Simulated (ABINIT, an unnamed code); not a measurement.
# Do two plane-wave codes agree on YSF (P4/nmm)?, part 2 of 2

Aim: repeat a many-body step on YSF (P4/nmm) in a second program.

ABINIT 10.8.3 and the unnamed code; LDA and many-body steps on it, plane waves. Known limits of the many-body steps: not at the basis limit; no spin-orbit coupling; coarse k mesh.

So far. Step 3 (Screening, 4×4×2 mesh, 142 bands, screening to 141.5 eV): Local fields lower ε∞ by 14 %. On a Γ-centred mesh this coarse the value itself is usually too large, while a short band sum pulls it down. Step 4 (ABINIT, norm-conserving, Godby-Needs plasmon pole): The gap on the mesh goes from 1.17 eV to 2.90 eV, a correction of +1.72 eV.

### 6. ABINIT, norm-conserving, contour deformation

This step: G0W0 on LDA, plane waves, norm-conserving pseudopotentials.

Contents of run.abi:

```
acell 3*1.0 Angstrom
rprim 
  3.772985040000 0.000000000000 0.000000000000
  0.000000000000 3.772985040000 0.000000000000
  0.000000000000 0.000000000000 6.826667120000
ntypat 3
znucl 39 16 9
natom 6
typat 1 1 2 2 3 3
xred 
  0.000000000000 0.500000000000 0.227228020000
  0.500000000000 0.000000000000 0.772771980000
  0.000000000000 0.500000000000 0.645567190000
  0.500000000000 0.000000000000 0.354432810000
  0.000000000000 0.000000000000 0.000000000000
  0.500000000000 0.500000000000 0.000000000000
pp_dirpath "pseudos"
pseudos "Y.upf, S.upf, F.upf"
ecut 36
ngkpt 4 4 2
nshiftk 1
shiftk 0 0 0
kptopt 1
chksymbreak 0
istwfk *1
occopt 1
irdwfk 1
optdriver 4
nband 142
gwcalctyp 2
ecutsigx 36
symsigma 1
nkptgw 1
kptgw 
  0.0000000000 0.0000000000 0.0000000000
bdgw 
  23 26
ecuteps 5.2
irdscr 1
gwmem 01
indata_prefix "in"
outdata_prefix "out"
tmpdata_prefix "tmp"
```

Command:

```console
$ OMP_NUM_THREADS=1 mpirun -n 8 abinit run.abi > log
```

Numbers of over 12 decimals in the logs are rounded to 6 here.

Log:

```text
.Version 10.8.3 of ABINIT. v10.8.2 released Aug 2026.

 Symmetries : space group P4/n m m (#129); Bravais tP (primitive tetrag.)
[... echo of the input left out ...]
== DATASET  1 ==================================================================
-   mpi_nproc: 8, omp_nthreads: 1 (-1 if OMP is not activated)

--- !DatasetInfo
iteration_state: {dtset: 1, }
dimensions: {natom: 6, nkpt: 12, mband: 142, nsppol: 1, nspinor: 1, nspden: 1, mpw: 6802, }
cutoff_energies: {ecut:  36.0, pawecutdg:  -1.0, }
electrons: {nelect:   4.80000000E+01, charge:   0.00000000E+00, occopt:   1.00000000E+00, tsmear:   1.00000000E-02, }

 SIGMA: Calculation of the GW corrections

 Based on a program developped by R.W. Godby, V. Olevano, G. Onida, and L. Reining.
 Incorporated in ABINIT by V. Olevano, G.-M. Rignanese, and M. Torrent.
.Using double precision arithmetic ; gwpc =  8

[... cell and pseudopotentials left out ...]
--------------------------------------------------------------------------------

 ==== K-mesh for the wavefunctions ====
 Number of points in the irreducible wedge :    12
[... list of points left out ...]
 Together with 16 symmetry operations and time-reversal symmetry
 yields    32 points in the full Brillouin Zone.

 ==== Q-mesh for screening function ====
 Number of points in the irreducible wedge :    12
[... list of points left out ...]
 Together with 16 symmetry operations and time-reversal symmetry
 yields    32 points in the full Brillouin Zone.

 vcoul_init : cutoff-mode = AUXILIARY_FUNCTION
 q-points for optical limit:   1
     1)      0.000010    0.000020    0.000030
 setmesh: FFT mesh size selected  =    40x   40x   72
          total number of points  =       115200

 Number of electrons calculated from density =   48.0000; Expected =   48.0000
[...]
number of symmetry operations                      16
 number of k-points in BZ                           32
 number of q-points in BZ                           32
 number of frequencies for dSigma/dE                 9
 frequency step for dSigma/dE [eV]                0.25
 number of omega for Sigma on real axis              0
 max omega for Sigma on real axis  [eV]           0.00
 zcut for avoiding poles [eV]                     0.10

 EPSILON^-1 parameters (SCR file):
 dimension of the eps^-1 matrix on file            393
 dimension of the eps^-1 matrix used               393
 number of plane-waves for wavefunctions          6783
 number of bands                                   142
 number of q-points in IBZ                          12
 number of frequencies                              24
 number of real frequencies                         16
 number of imag frequencies                          8

 matrix elements of self-energy operator (all in [eV])

 Perturbative Calculation

--- !SelfEnergy_ee
iteration_state: {dtset: 1, }
kpoint     : [   0.000,    0.000,    0.000, ]
spin       : 1
KS_gap     :    1.172
QP_gap     :    2.843
Delta_QP_KS:    1.670
data: !SigmaeeData |
     Band     E0 <VxcDFT>   SigX SigC(E0)      Z dSigC/dE  Sig(E)    E-E0       E
       23   6.840 -13.583 -16.361   1.962   0.769  -0.300 -14.211  -0.628   6.212
       23   0.000   0.000   0.000   0.000   0.000   0.000   0.000   0.000   0.000
       24   6.840 -13.583 -16.361   1.962   0.769  -0.300 -14.211  -0.628   6.212
[...]
26   9.761 -14.045  -8.822  -3.697   0.784  -0.275 -12.848   1.197  10.958
       26   0.000   0.000   0.000   0.000   0.000   0.000   0.000   0.000   0.000

== END DATASET(S) ==============================================================
================================================================================

 -outvars: echo values of variables after computation  --------
           etotal      0.0000000000E+00
            nband         142
             nkpt          12
          spgroup         129
 [... the other variables as echoed above ...]

 Calculation completed.
```

This step gave:

```
G0W0 gap on the points computed              : 2.843 eV
starting gap on the mesh                     : 1.172 eV
k of the valence top                         : 0, 0, 0
k of the conduction bottom                   : 0, 0, 0
Z at the valence top                         : 0.769
Z at the conduction bottom                   : 0.804
least direct G0W0 gap on the computed points : 2.843 eV
```

Against G0W0 in ABINIT (4×4×2 mesh, 142 bands, screening to 141.5 eV, Godby-Needs plasmon pole), the gap moves by −0.053 eV.

### 7. The unnamed code, norm-conserving, Godby-Needs plasmon pole

This step: unnamed code; G0W0 on LDA, plane waves, norm-conserving pseudopotentials.

G0W0 replaces the xc potential by the self-energy, built once from these orbitals. Only a window of levels is corrected, while the sums run over the empty bands that the input names.

Contents of input.yaml:

```yaml
crystal:
  lattice:
    - [3.77298504, 0.0, 0.0]
    - [0.0, 3.77298504, 0.0]
    - [0.0, 0.0, 6.82666712]
  atoms:
    - { symbol: "Y", position: [0.0, 0.5, 0.22722802] }
    - { symbol: "Y", position: [0.5, 0.0, 0.77277198] }
    - { symbol: S, position: [0.0, 0.5, 0.64556719] }
    - { symbol: S, position: [0.5, 0.0, 0.35443281] }
    - { symbol: F, position: [0.0, 0.0, 0.0] }
    - { symbol: F, position: [0.5, 0.5, 0.0] }
kpoints:
  mp_grid: { grid: [4, 4, 2] }
hamiltonian:
  xc: lda
  pseudopotentials: { kind: nc, accuracy: standard }
scf:
  occupations: { method: fixed }
gw:
  n_empty_bands: 118
  ecut_chi: 141.5
  qp_bands: [v2, c2]
  qp_kpoints: [[0.0, 0.0, 0.0]]
  screening: { model: godby_needs }
  pair_densities: pseudo
  plasmon_pole_fit_frequency: 26.0969
basis:
  ecutwfc: 979.61
```

Command:

```console
$ dft run input.yaml --threads 8 --pin off --max-ram 18432MiB --backend cpu --events-out ev --progress --plain --runs-dir out
```

Log:

```text
Warning: basis.ecutwfc = 979.61 eV is below the records' recommended 1142.878222 eV, and the density's cutoff is lower with it unless basis.ecutrho_ratio is high enough to keep the records' density cutoff: compare with a run at a higher cutoff
Engine: dft, aarch64-unknown-linux-gnu
Pseudopotentials: kind: nc
Pseudopotential: Y, nc, valence charge 11, recommended cutoff 979.609905 eV (normal), Y.nc.paw (PseudoDojo's, or run here from an input of PseudoDojo's; its table is named by hamiltonian.pseudopotentials.accuracy)
Pseudopotential: S, nc, valence charge 6, recommended cutoff 734.707429 eV (normal), S.nc.paw (PseudoDojo's, or run here from an input of PseudoDojo's; its table is named by hamiltonian.pseudopotentials.accuracy)
Pseudopotential: F, nc, valence charge 7, recommended cutoff 1142.878222 eV (normal), F.nc.paw (PseudoDojo's, or run here from an input of PseudoDojo's; its table is named by hamiltonian.pseudopotentials.accuracy)
Functional definition: SPW92
  exchange = slater_x
  correlation = pw_c
Crystal: 6 atoms, lattice volume = 97.180 Å³
Basis set: ecut = 979.61 eV, 6783 PW (Γ)
Bands: 30, of which v1, the nominal top of the filled ones, is band 24 counted from 1 (23 counted from 0)
Symmetry: 16 space group operations
Space group: P4/nmm (ITA 129), of the structure as read, at distance tolerance 4.6e-5 Å
k-points: 12 of 32
Non-local potential: Y, projectors of the file, l = 0: 2, l = 1: 2, l = 2: 2
Non-local potential: S, projectors of the file, l = 0: 2, l = 1: 2, l = 2: 2
Non-local potential: F, projectors of the file, l = 0: 2, l = 1: 2, l = 2: 1
Initial density: superposition of atomic densities (chi_scale 0.1, normalization cell, long waves kept (reshape's long-wave potential 0.95 eV rms))
Initial wavefunctions: pseudopotential atomic-orbital guess
Functional: x = slater, c = lda
SCF iter   1: F=—  HF=-4200.899047 eV  |F-HF|=—  |Δ(HF+E_count)|=         —  Δρ=3.94e-1  dr2=2.69e2  ethr=3.10e-3  ⟨swp⟩=5.1  Hψ=1527  notcnv=0  defer=29
preconditioner: auto → Resta (q_TF=auto, 2.426 Å⁻¹)  ε∞=7.9  [insulator: Δε(μ)=0.014 eV  Ē_g=8.098 eV  n_scr=20 (ndim 8)  ℏωp=21.3 eV  f_vac=0.000  ε∞_Penn≈7.9]
SCF iter   2: F=—  HF=-4187.861281 eV  |F-HF|=—  |Δ(HF+E_count)|=    1.30e1  Δρ=2.41e-1  dr2=3.17e1  ethr=3.10e-3  ⟨swp⟩=4.8  Hψ=1245  notcnv=0  defer=46
SCF iter   3: F=—  HF=-4178.645706 eV  |F-HF|=—  |Δ(HF+E_count)|=    9.22e0  Δρ=8.24e-2  dr2=4.99e0  ethr=3.10e-3  ⟨swp⟩=3.2  Hψ=942  notcnv=0  defer=45
SCF iter   4: F=—  HF=-4177.326504 eV  |F-HF|=—  |Δ(HF+E_count)|=    1.32e0  Δρ=2.73e-2  dr2=8.75e-1  ethr=3.10e-3  ⟨swp⟩=3.5  Hψ=821  notcnv=0  defer=43
SCF iter   5: F=—  HF=-4177.137780 eV  |F-HF|=—  |Δ(HF+E_count)|=   1.89e-1  Δρ=7.65e-3  dr2=1.74e-1  ethr=1.82e-3  ⟨swp⟩=2.4  Hψ=628  notcnv=0  defer=44
SCF iter   6: F=—  HF=-4177.102659 eV  |F-HF|=—  |Δ(HF+E_count)|=   3.51e-2  Δρ=6.81e-3  dr2=7.52e-2  ethr=3.63e-4  ⟨swp⟩=2.8  Hψ=404  notcnv=0  defer=46
SCF iter   7: F=—  HF=-4177.082824 eV  |F-HF|=—  |Δ(HF+E_count)|=   1.98e-2  Δρ=1.79e-3  dr2=6.10e-3  ethr=1.57e-4  ⟨swp⟩=2.9  Hψ=636  notcnv=0  defer=48
SCF iter   8: F=—  HF=-4177.080808 eV  |F-HF|=—  |Δ(HF+E_count)|=   2.02e-3  Δρ=3.36e-4  dr2=6.02e-5  ethr=1.27e-5  ⟨swp⟩=3.8  Hψ=585  notcnv=0  defer=48
SCF iter   9: F=—  HF=-4177.080819 eV  |F-HF|=—  |Δ(HF+E_count)|=   1.11e-5  Δρ=1.86e-4  dr2=5.94e-5  ethr=1.25e-7  ⟨swp⟩=2.0  Hψ=605  notcnv=0  defer=48
SCF iter  10: F=—  HF=-4177.080800 eV  |F-HF|=—  |Δ(HF+E_count)|=   1.95e-5  Δρ=1.21e-5  dr2=1.44e-7  ethr=1.24e-7  ⟨swp⟩=2.1  Hψ=480  notcnv=0  defer=48
SCF iter  11: F=-4177.080800 eV  HF=-4177.080800 eV  |F-HF|=1.84e-9  |Δ(HF+E_count)|=   6.96e-9  Δρ=2.76e-6  dr2=4.68e-9  ethr=2.08e-10  ⟨swp⟩=12.3  Hψ=1877  notcnv=0
SCF 1 converged in 11 iterations: F = -4177.080800 eV  dr2 = 4.68e-9
NSCF: frozen V_eff on 12 k-points
G₀W₀ screening: q 1/12
[... further progress lines ...]
SCF converged after 11 iterations
Free energy (F): -4177.080800 eV
Harris-Foulkes:  -4177.080800 eV  (|F-HF|=1.84e-9)
Internal energy: -4177.080800 eV  (E = F + TS)
E sigma→0 (E₀):  -4177.080800 eV
Fermi energy:    9.508783 eV
--- Per-component energies (eV) ---
  E_band       = -202.532521
  E_kinetic    = 1714.564144
  E_local      = -2945.233751  (includes V_loc(G=0)·N_el)
  E_nonlocal   = 167.003024
  E_hartree    = 874.337868
  E_xc         = -901.808237
  E_vxc        = -887.542422  (∫ρ·V_xc dr)
  E_ewald      = -3085.943847
  E_smearing   = -0.000000  (= −TS)
  E_closure    = -0.000000  (closes the sum)
  Σ components = -4177.080800   (vs F -4177.080800, Δ=0.00e0)
--- Band table (eV; the first three rows and the last of 12) ---
  k-point 0: bands = [... 20 lower, 7.8386, 9.2628, 9.5088, 9.5088, 10.6749, 12.4223, 13.1291, 13.1314, ... 2 higher]
  k-point 1: bands = [... 20 lower, 7.9302, 8.4657, 9.4438, 9.4438, 11.2493, 11.6713, 13.3337, 13.3988, ... 2 higher]
  k-point 2: bands = [... 20 lower, 7.7080, 8.0454, 8.6651, 9.2747, 12.3296, 12.8579, 13.3157, 13.5757, ... 2 higher]
  k-point 11: bands = [... 20 lower, 7.9872, 7.9872, 8.2097, 8.2097, 14.1767, 14.1767, 14.7923, 14.7923, ... 2 higher]
--- G₀W₀: ω_p = 26.0969 eV, 32 q-points, 118 empty bands' worth ---
  eigenvalues of the whole cell's RPA ε∞ on this k-mesh (on a slab, of 1 + 4πα/V) = 4.7495, 6.7808, 6.7808; static W/v taken at q = 0 is 0.166279
  GN-PPA: 1407014/4455421 pairs with Re ω̃² < 0 across q-mesh
  bands read: the sum over 142 bands ends inside a degenerate multiplet in 1 slot, whose members it reads at an even weight; the widest, k=0: bands 142 to 143 (counted from 1) at 1/2 each
  `?` marks the rows in doubt; gw_qp.tsv's column doubts and the gw_qp event give each row's grounds
    ik  band        ε_KS         Σx   Σc(E_QP)       V_xc       Z   E_QP_lin       E_QP  E_QP is
     0    23      9.5088   -16.4845     2.1676   -13.5808  0.7922     8.7720     8.7727  root
     0    24      9.5088   -16.4845     2.1676   -13.5808  0.7922     8.7720     8.7727  root
     0    25     10.6749    -6.6956    -3.9657   -11.6464  0.8219    11.6650    11.6600  root
     0    26     12.4223    -8.8254    -4.1383   -14.0459  0.8209    13.6293    13.5045  root ?
```

Wall time 15 s (8 threads); peak memory 1.3 GiB; 1.9 min of CPU time.

This step gave:

| Property | Result |
| --- | --- |
| G0W0 gap on the points computed | 2.887 eV |
| starting gap on the mesh | 1.166 eV |
| Z at the valence top | 0.7922 |
| Z at the conduction bottom | 0.8219 |
| k of the valence top | 0, 0, 0 |
| k of the conduction bottom | 0, 0, 0 |
| gap by the linearised equation | 2.893 eV |

Against G0W0 in ABINIT (4×4×2 mesh, 142 bands, screening to 141.5 eV, Godby-Needs plasmon pole), the gap moves by −0.009 eV.

### 8. The unnamed code, PAW, contour deformation

This step: G0W0 on LDA, plane waves, PAW.

Changes to input.yaml since step 7:

```diff
@@ -16,3 +16,2 @@
   xc: lda
-  pseudopotentials: { kind: nc, accuracy: standard }
 scf:
@@ -24,6 +23,2 @@
   qp_kpoints: [[0.0, 0.0, 0.0]]
-  screening: { model: godby_needs }
-  pair_densities: pseudo
-  plasmon_pole_fit_frequency: 26.0969
-basis:
-  ecutwfc: 979.61
+  screening: { model: contour_deformation }
```

Log:

```text
[...]
Crystal: 6 atoms, lattice volume = 97.180 Å³
Basis set: ecut = 420 eV, 1887 PW (Γ)
Bands: 30, of which v1, the nominal top of the filled ones, is band 24 counted from 1 (23 counted from 0)
Symmetry: 16 space group operations
[...]
k-points: 12 of 32
[...]
SCF iter   1: F=—  HF=-10830.915057 eV  |F-HF|=—  |Δ(HF+E_count)|=         —  Δρ=1.47e-2  dr2=1.63e-1  ethr=1.77e-3  ⟨swp⟩=5.1  Hψ=1381  notcnv=0  defer=39
[...]
SCF iter   7: F=-10830.871362 eV  HF=-10830.871362 eV  |F-HF|=1.20e-9  |Δ(HF+E_count)|=   1.82e-8  Δρ=2.01e-6  dr2=4.59e-9  ethr=2.08e-10  ⟨swp⟩=9.2  Hψ=1279  notcnv=0
SCF 1 converged in 7 iterations: F = -10830.871362 eV  dr2 = 4.59e-9
[...]
NSCF: frozen V_eff on 12 k-points
G₀W₀ screening: q 1/12
[... further progress lines ...]
SCF converged after 7 iterations
Free energy (F): -10830.871362 eV
[...]
Internal energy: -10830.871362 eV  (E = F + TS)
E sigma→0 (E₀):  -10830.871362 eV
Fermi energy:    9.364191 eV
[...]
--- Band table (eV; the first three rows and the last of 12) ---
  k-point 0: bands = [... 20 lower, 7.6931, 9.1222, 9.3642, 9.3642, 10.5261, 12.2778, 12.9799, 12.9819, ... 2 higher]
  k-point 1: bands = [... 20 lower, 7.7858, 8.3216, 9.2983, 9.2983, 11.1009, 11.5250, 13.1843, 13.2493, ... 2 higher]
  k-point 2: bands = [... 20 lower, 7.5624, 7.9009, 8.5203, 9.1300, 12.1808, 12.7086, 13.1673, 13.4284, ... 2 higher]
  k-point 11: bands = [... 20 lower, 7.8435, 7.8435, 8.0652, 8.0652, 14.0296, 14.0296, 14.6440, 14.6440, ... 2 higher]
--- G₀W₀: contour deformation, 7 samples at zero and on the imaginary axis and 1 off it, 32 q-points, 118 empty bands' worth ---
[...]
0    23      9.3642   -18.5760     2.1786   -16.0804  0.7694     9.0457     9.0472  root
     0    24      9.3642   -18.5760     2.1786   -16.0804  0.7694     9.0457     9.0472  root
     0    25     10.5261    -7.6517    -4.0429   -12.7613  0.8013    11.6155    11.5927  root
     0    26     12.2778   -10.1538    -4.1808   -15.5967  0.7819    13.5723    13.5398  root
```

It took 20 s on 8 threads; peak memory 0.71 GiB; 2.3 min of CPU time.

This step gave:

| Quantity | Value |
| --- | --- |
| G0W0 gap on the points computed | 2.546 eV |
| starting gap on the mesh | 1.162 eV |
| Z at the valence top | 0.7694 |
| Z at the conduction bottom | 0.8013 |
| k of the valence top | 0, 0, 0 |
| k of the conduction bottom | 0, 0, 0 |
| gap by the linearised equation | 2.570 eV |

Against G0W0 in ABINIT (4×4×2 mesh, 142 bands, screening to 141.5 eV, contour deformation), the gap moves by −0.297 eV.

### 9. The unnamed code, norm-conserving, contour deformation

This step: G0W0 on LDA, plane waves, norm-conserving pseudopotentials.

Changes to input.yaml since step 8:

```diff
@@ -16,2 +16,3 @@
   xc: lda
+  pseudopotentials: { kind: nc, accuracy: standard }
 scf:
@@ -24 +25,4 @@
   screening: { model: contour_deformation }
+  pair_densities: pseudo
+basis:
+  ecutwfc: 979.61
```

Log:

```text
[...]
Crystal: 6 atoms, lattice volume = 97.180 Å³
Basis set: ecut = 979.61 eV, 6783 PW (Γ)
Bands: 30, of which v1, the nominal top of the filled ones, is band 24 counted from 1 (23 counted from 0)
Symmetry: 16 space group operations
[...]
k-points: 12 of 32
[...]
k-point 11: bands = [... 20 lower, 7.9872, 7.9872, 8.2097, 8.2097, 14.1767, 14.1767, 14.7923, 14.7923, ... 2 higher]
[...]
0    23      9.5088   -16.4845     2.2224   -13.5808  0.7677     8.8201     8.8275  root
     0    24      9.5088   -16.4845     2.2224   -13.5808  0.7677     8.8201     8.8275  root
     0    25     10.6749    -6.6956    -3.9688   -11.6464  0.8014    11.6740    11.6570  root
     0    26     12.4223    -8.8254    -4.1009   -14.0459  0.7826    13.5758    13.5420  root
[key lines of the parts left out:]
SCF converged after 11 iterations
Free energy (F): -4177.080800 eV
Fermi energy:    9.508783 eV
```

Run time: 20 s. Hardware: 8 threads; peak memory 1.3 GiB; 2.4 min of CPU time.

This step gave:

```
G0W0 gap on the points computed : 2.829 eV
starting gap on the mesh        : 1.166 eV
k of the valence top            : 0, 0, 0
k of the conduction bottom      : 0, 0, 0
gap by the linearised equation  : 2.854 eV
```

Against G0W0 in ABINIT (4×4×2 mesh, 142 bands, screening to 141.5 eV, contour deformation), the gap moves by −0.014 eV.

### 10. Side by side

Times are wall times on the hardware named with each run, good to a factor of about two.

```tsv
run	mesh	bands	screening cutoff (eV)	DFT gap (eV)	gap on the mesh (eV)	direct (eV)	ε∞ used	time
ABINIT, norm-conserving, Godby-Needs plasmon pole	4×4×2	142	141.5	1.172	2.896	2.896	6.05	-
ABINIT, norm-conserving, contour deformation	4×4×2	142	141.5	1.172	2.843	2.843	6.12	-
unnamed code, norm-conserving, Godby-Needs plasmon pole	4×4×2	142	141.5	1.166	2.887	-	6.10	15 s
unnamed code, PAW, contour deformation	4×4×2	142	141.5	1.162	2.546	-	6.11	20 s
unnamed code, norm-conserving, contour deformation	4×4×2	142	141.5	1.166	2.829	-	6.10	20 s
```

### 11. Summary of results

```json
{
  "ABINIT, norm-conserving, Godby-Needs plasmon pole": "2.896 eV",
  "ABINIT, norm-conserving, contour deformation": "2.843 eV",
  "unnamed code, norm-conserving, Godby-Needs plasmon pole": "2.887 eV",
  "unnamed code, PAW, contour deformation": "2.546 eV",
  "unnamed code, norm-conserving, contour deformation": "2.829 eV",
  "known limits": "not at the basis limit; no spin-orbit coupling; coarse k mesh"
}
```

What this shows: unnamed code, norm-conserving, Godby-Needs plasmon pole lies −0.009 eV from ABINIT, norm-conserving, Godby-Needs plasmon pole; the starts differ by −0.006 eV and the shifts by −0.003 eV. The unnamed code solves the quasiparticle equation for its root while ABINIT linearises it; linearised, the unnamed code gives 2.893 eV, −0.003 eV from ABINIT. The unnamed code, PAW, contour deformation lies −0.297 eV from ABINIT, norm-conserving, contour deformation; the starts differ by −0.010 eV and the shifts by −0.287 eV. The unnamed code solves the quasiparticle equation for its root while ABINIT linearises it; linearised, the unnamed code gives 2.570 eV, −0.273 eV from ABINIT. The unnamed code, norm-conserving, contour deformation lies −0.014 eV from ABINIT, norm-conserving, contour deformation; the starts differ by −0.006 eV and the shifts by −0.007 eV. The unnamed code solves the quasiparticle equation for its root while ABINIT linearises it; linearised, the unnamed code gives 2.854 eV, +0.011 eV from ABINIT. Rows with PAW differ in potentials and in the treatment of core-valence exchange; only pairs with norm-conserving files and the same frequency model test the programs themselves. The unnamed code builds its density on the GW mesh itself and its time holds the whole chain; ABINIT read a density from a denser mesh. Bands and cutoff are finite, so the gap is not at the basis limit. The miss can reach some tenths of an eV and take either sign; the mesh is an error of its own. In the G0W0 runs levels were corrected at 1 k point alone, so a gap called «on the mesh» is the least over those, and an edge elsewhere would be missed. The 4×4×2 mesh is coarse for this cell (its supercell is 14 Å along the shortest edge). The RPA ε∞ on it, from the LDA start, is 4.75 and 6.78; such meshes misread the long-range screening, most where the gap is narrow. The many-body steps are scalar-relativistic: spin-orbit coupling is not in them.

[Paths, hosts, dates, memory and timing lines, banners, echoed tables and standing remarks are left out of the program output.]

[Logs are printed without paths, hosts, clocks, repeated set-up lines and the standing remarks that a program may print on its own settings, such as how far it seeks lower states.]

[Runs of the session that timed out or met a known fault of the program may be left out.]

[Hosts, paths, dates, database ids (printed as entryN), source tags and the programs' standing remarks are cut or masked in the printed files.]

[G0W0 gaps are taken among the corrected bands and points alone; a level outside them can change the order at an edge.]

[Where the unnamed code stands beside ABINIT at settings called matched, ABINIT's density can come from a denser mesh and the files from another edition; pairs whose starting gaps differed by over 0.03 eV were left out, so agreement reads better than it is.]
